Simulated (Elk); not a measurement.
**Cost against accuracy in the optics of BeSe**

Settings are changed, step by step, from a base run on BeSe. The cell comes from an older database entry, whose edges can differ from later determinations, mostly by under a per cent.

Main program and level: Elk 11.2.3 (patched build); DFT, PBE, all-electron APW+lo, Dirac cores, scalar-relativistic bands, independent-particle optical response without local fields.

Most raw output is cut from this account.

The database entry behind the starting cell differs from later determinations by our own check (about 1.3 % short), so it need not match the best structure at ambient conditions.

**1. The structure**

It takes space group F-43m (No. 216, cubic). The conventional cell has a = 5.070 Å, b = 5.070 Å, c = 5.070 Å, α = 90.00°, β = 90.00°, γ = 90.00°. Nearest to Se lie 4 Be at 2.20 Å. Be has 4 Se at 2.20 Å nearest. Farther neighbours and most contacts between anions are not listed.

**2. Ground state**

First the ground state: is it a metal or has it a gap?

This step: DFT, PBE, all-electron APW+lo, Dirac cores, scalar-relativistic bands, ground state (Elk 11.2.3 (patched build)).

elk.in

```
tasks
  0
  120

xctype
  20

nempty
  14

lorbcnd
  .true.

rgkmax
  7.0

swidth
  0.0018375

maxscl
  100

epsengy
  1e-05

sppath
  './'

avec
  0.000000000000 4.790455725926 4.790455725926
  4.790455725926 0.000000000000 4.790455725926
  4.790455725926 4.790455725926 0.000000000000

atoms
  2
  'Se.in'
  1
  0.750000000000 0.750000000000 0.750000000000   0.000 0.000 0.000
  'Be.in'
  1
  0.000000000000 0.000000000000 0.000000000000   0.000 0.000 0.000

ngridk
  12 12 12
```

Started as:

```console
$ OMP_NUM_THREADS=4 elk
```

The job ended after 21 s (4 threads of Arm Neoverse V1, shared host; peak memory 0.09 GiB).

Numbers from this step:

| Item | Value |
| --- | --- |
| total energy | -2445 Ha |
| Fermi energy | 5.783 eV |
| DOS at the Fermi level | 2.01e-9 states/eV/cell |
| gap on the k-mesh | 2.536 eV |
| direct gap on the mesh | 4.698 eV |

There is a gap, 2.54 eV on this mesh (points off the mesh can give less), so no carriers' term is needed.

**3. Independent particles**

With the density converged, the vertical transitions are summed over the zone.

This step: DFT, PBE, all-electron APW+lo, Dirac cores, scalar-relativistic bands, independent-particle optical response without local fields (Elk 11.2.3 (patched build)).

Edit elk.in of step 2 so:

```diff
@@ -1,4 +1,6 @@
 tasks
-  0
-  120
+  121
+
+optcomp
+  1 1
 
@@ -17,9 +19,7 @@
 swidth
-  0.0018375
+  0.0055124
 
-maxscl
-  100
-
-epsengy
-  1e-05
+wplot
+  400 100 0
+  0.0 0.80849
```

Started as:

```console
$ OMP_NUM_THREADS=4 elk
```

Wall time 2.2 s (4 threads); peak memory 0.04 GiB.

Read-outs, printed or worked out from the files:

```
electronic dielectric constant ε∞, mean over x, y and z (by symmetry where fewer were run) : 6.494
main peak of Im epsilon, first axis                                                        : 6.257 eV
```

Values under the direct gap are tails of Lorentzian lines. Im ε, E ∥ x against photon energy; read off at these points:

| photon energy (eV) | Im ε, E ∥ x |
| --- | --- |
| 0.00 | 0 |
| 0.50 | 0.0186 |
| 1.00 | 0.0387 |
| 1.50 | 0.0620 |
| 2.00 | 0.0913 |
| 2.50 | 0.131 |
| 3.00 | 0.190 |
| 3.50 | 0.287 |
| 4.00 | 0.480 |
| 4.50 | 1.08 |
| 5.00 | 4.61 |
| 5.50 | 10.6 |
| 6.00 | 18.9 |
| 6.27 | 21.1 |
| 6.50 | 15.9 |
| 7.00 | 16.1 |
| 7.50 | 9.24 |
| 8.00 | 6.76 |
| 8.50 | 5.84 |
| 9.00 | 5.50 |
| 9.50 | 3.95 |
| 10.00 | 2.05 |
| 10.50 | 1.74 |
| 11.00 | 2.65 |
| 11.50 | 2.24 |
| 12.00 | 1.39 |
| 12.50 | 1.28 |
| 13.00 | 1.36 |
| 13.50 | 0.986 |
| 14.00 | 0.812 |
| 14.50 | 0.883 |
| 15.00 | 0.772 |
| 15.50 | 0.540 |
| 16.00 | 0.585 |
| 16.50 | 0.601 |
| 17.00 | 0.453 |
| 17.50 | 0.485 |
| 18.00 | 0.413 |
| 18.50 | 0.390 |
| 19.00 | 0.438 |
| 19.50 | 0.333 |
| 20.00 | 0.287 |
| 20.50 | 0.270 |
| 21.00 | 0.206 |
| 21.50 | 0.182 |

The Im ε, E ∥ x has its highest peak at 6.27 eV. 

**4. RPA with local fields**

The induced potential is part of this response.

This step: DFT, PBE, all-electron APW+lo, Dirac cores, scalar-relativistic bands, RPA, optical limit (Elk 11.2.3 (patched build)).

Edit elk.in of step 3 so:

```diff
@@ -1,3 +1,9 @@
 tasks
-  121
+  320
+
+fxctype
+  1
+
+gmaxrf
+  2.2
```

Started as:

```console
$ OMP_NUM_THREADS=4 elk
```

Run time: 4.9 min. Hardware: 4 threads; peak memory 0.11 GiB; 18 min of CPU time.

This step gave:

```
electronic dielectric constant ε∞, mean over x, y and z (by symmetry where fewer were run) : 5.635
main peak of Im epsilon, first axis                                                        : 6.313 eV
```

The runs together. Table of Im ε by photon energy; read off at these points:

```
photon energy (eV)  base run  RPA with local fields
               0.0         0                      -
               1.0    0.0387                 0.0305
               2.0    0.0913                 0.0717
               3.0     0.190                  0.147
               4.0     0.480                  0.366
               5.0      4.61                   3.41
               6.0      18.9                   13.2
               6.3      20.8                   16.4
               7.0      16.1                   13.1
               8.0      6.76                   6.65
               9.0      5.50                   5.43
              10.0      2.05                   2.38
              11.0      2.65                   2.70
              12.0      1.39                   1.68
              13.0      1.36                   1.51
              14.0     0.812                  0.914
              15.0     0.772                   1.03
              16.0     0.585                  0.642
              17.0     0.453                  0.545
              18.0     0.413                  0.474
              19.0     0.438                  0.473
              20.0     0.287                  0.383
              21.0     0.206                  0.351
```

ε∞ goes from 6.49 to 5.63 and the main peak goes from 6.26 to 6.31 eV, at 14 times the base run's time with the bands' step included (this step alone took 4.9 min, against 2.2 s).

**5. ALDA kernel**

The adiabatic LDA kernel adds short-range exchange and correlation to the response; in crystals it binds no excitons.

This step: DFT, PBE, all-electron APW+lo, Dirac cores, scalar-relativistic bands, linear-response TDDFT with the ALDA kernel, optical limit (Elk 11.2.3 (patched build)).

Edit elk.in of step 4 so:

```diff
@@ -4,3 +4,3 @@
 fxctype
-  1
+  3
```

Started as:

```console
$ OMP_NUM_THREADS=4 elk
```

Elapsed: 4.9 min, on 4 threads; peak memory 0.11 GiB; 18 min of CPU time.

Numbers from this step:

* electronic dielectric constant ε∞, mean over x, y and z (by symmetry where fewer were run): 6.036
* main peak of Im epsilon, first axis: 6.267 eV

The runs together. The Im ε by photon energy; read off at these points:

| photon energy (eV) | RPA with local fields | ALDA kernel |
| --- | --- | --- |
| 0.50 | 0.0147 | 0.0168 |
| 1.00 | 0.0305 | 0.0349 |
| 1.50 | 0.0489 | 0.0559 |
| 2.00 | 0.0717 | 0.0823 |
| 2.50 | 0.102 | 0.118 |
| 3.00 | 0.147 | 0.171 |
| 3.50 | 0.221 | 0.259 |
| 4.00 | 0.366 | 0.435 |
| 4.50 | 0.821 | 0.996 |
| 5.00 | 3.41 | 4.24 |
| 5.50 | 7.48 | 9.55 |
| 6.00 | 13.2 | 16.7 |
| 6.27 | 16.3 | 18.9 |
| 6.33 | 16.4 | 18.5 |
| 6.50 | 13.3 | 14.3 |
| 7.00 | 13.1 | 13.9 |
| 7.10 | 13.2 | 13.6 |
| 7.50 | 8.44 | 8.29 |
| 8.00 | 6.65 | 6.43 |
| 8.50 | 5.19 | 5.28 |
| 9.00 | 5.43 | 5.36 |
| 9.50 | 4.69 | 4.19 |
| 10.00 | 2.38 | 2.16 |
| 10.50 | 1.69 | 1.64 |
| 11.00 | 2.70 | 2.64 |
| 11.50 | 2.28 | 2.21 |
| 12.00 | 1.68 | 1.52 |
| 12.50 | 1.31 | 1.26 |
| 13.00 | 1.51 | 1.43 |
| 13.50 | 1.19 | 1.08 |
| 14.00 | 0.914 | 0.848 |
| 14.50 | 0.983 | 0.926 |
| 15.00 | 1.03 | 0.906 |
| 15.50 | 0.603 | 0.567 |
| 16.00 | 0.642 | 0.610 |
| 16.50 | 0.655 | 0.619 |
| 17.00 | 0.545 | 0.497 |
| 17.50 | 0.523 | 0.500 |
| 18.00 | 0.474 | 0.443 |
| 18.50 | 0.416 | 0.401 |
| 19.00 | 0.473 | 0.451 |
| 19.50 | 0.458 | 0.404 |
| 20.00 | 0.383 | 0.349 |
| 20.50 | 0.338 | 0.314 |
| 21.00 | 0.351 | 0.294 |
| 21.50 | 0.311 | 0.253 |

Against “RPA with local fields”: ε∞ goes from 5.63 to 6.04 and the main peak goes from 6.31 to 6.27 eV, at about the same cost with the bands' step included (this step alone took 4.9 min, against 4.9 min).

**6. Runs side by side**

Times include the step that made the bands; memory is that of the last step alone.

Times are for 4 threads of Arm Neoverse V1, shared host. Results by setting:

```csv
no.,run,"electronic dielectric constant ε∞, mean over x, y and z (by symmetry where fewer were run)","main peak of Im epsilon, first axis (eV)",time,memory (GiB)
1,independent particles,6.494,6.257,23 s,0.04
2,RPA with local fields,5.635,6.313,5.2 min,0.11
3,ALDA kernel,6.036,6.267,5.2 min,0.11
```

**7. What came out**

| Quantity | Value |
| --- | --- |
| electronic dielectric constant ε∞, mean over x, y and z (by symmetry where fewer were run) (independent particles) | 6.49 |
| main peak of Im epsilon, first axis | 6.26 eV |

What this shows: ε∞ moves most in “RPA with local fields” (-13 %) and “ALDA kernel, local fields included” (-7 %). On the mesh the gap is 2.54 eV and the least direct gap 4.70 eV, so on this mesh the band edges lie at different points. Across the runs of step 6 the electronic dielectric constant ε∞, mean over x, y and z (by symmetry where fewer were run) runs from 5.63 (RPA with local fields) to 6.49 (independent particles), while the wall time spans a factor of 14. In the base spectrum excitons and phonon-assisted transitions are missing, and so are local fields; PBE gaps are as a rule too small, which pulls the onset down and ε∞ up. The sum runs over mesh points, so small or evenly spaced maxima can still be ripples of the mesh.

[Machine, clock and banner lines and Python warnings are left out of the logs.]

[Logs are printed without paths, hosts, clocks, repeated set-up lines and the standing remarks that a program may print on its own settings, such as how far it seeks lower states.]

[Hosts, paths, dates, database ids (printed as entryN), source tags and the programs' standing remarks are cut or masked in the printed files.]
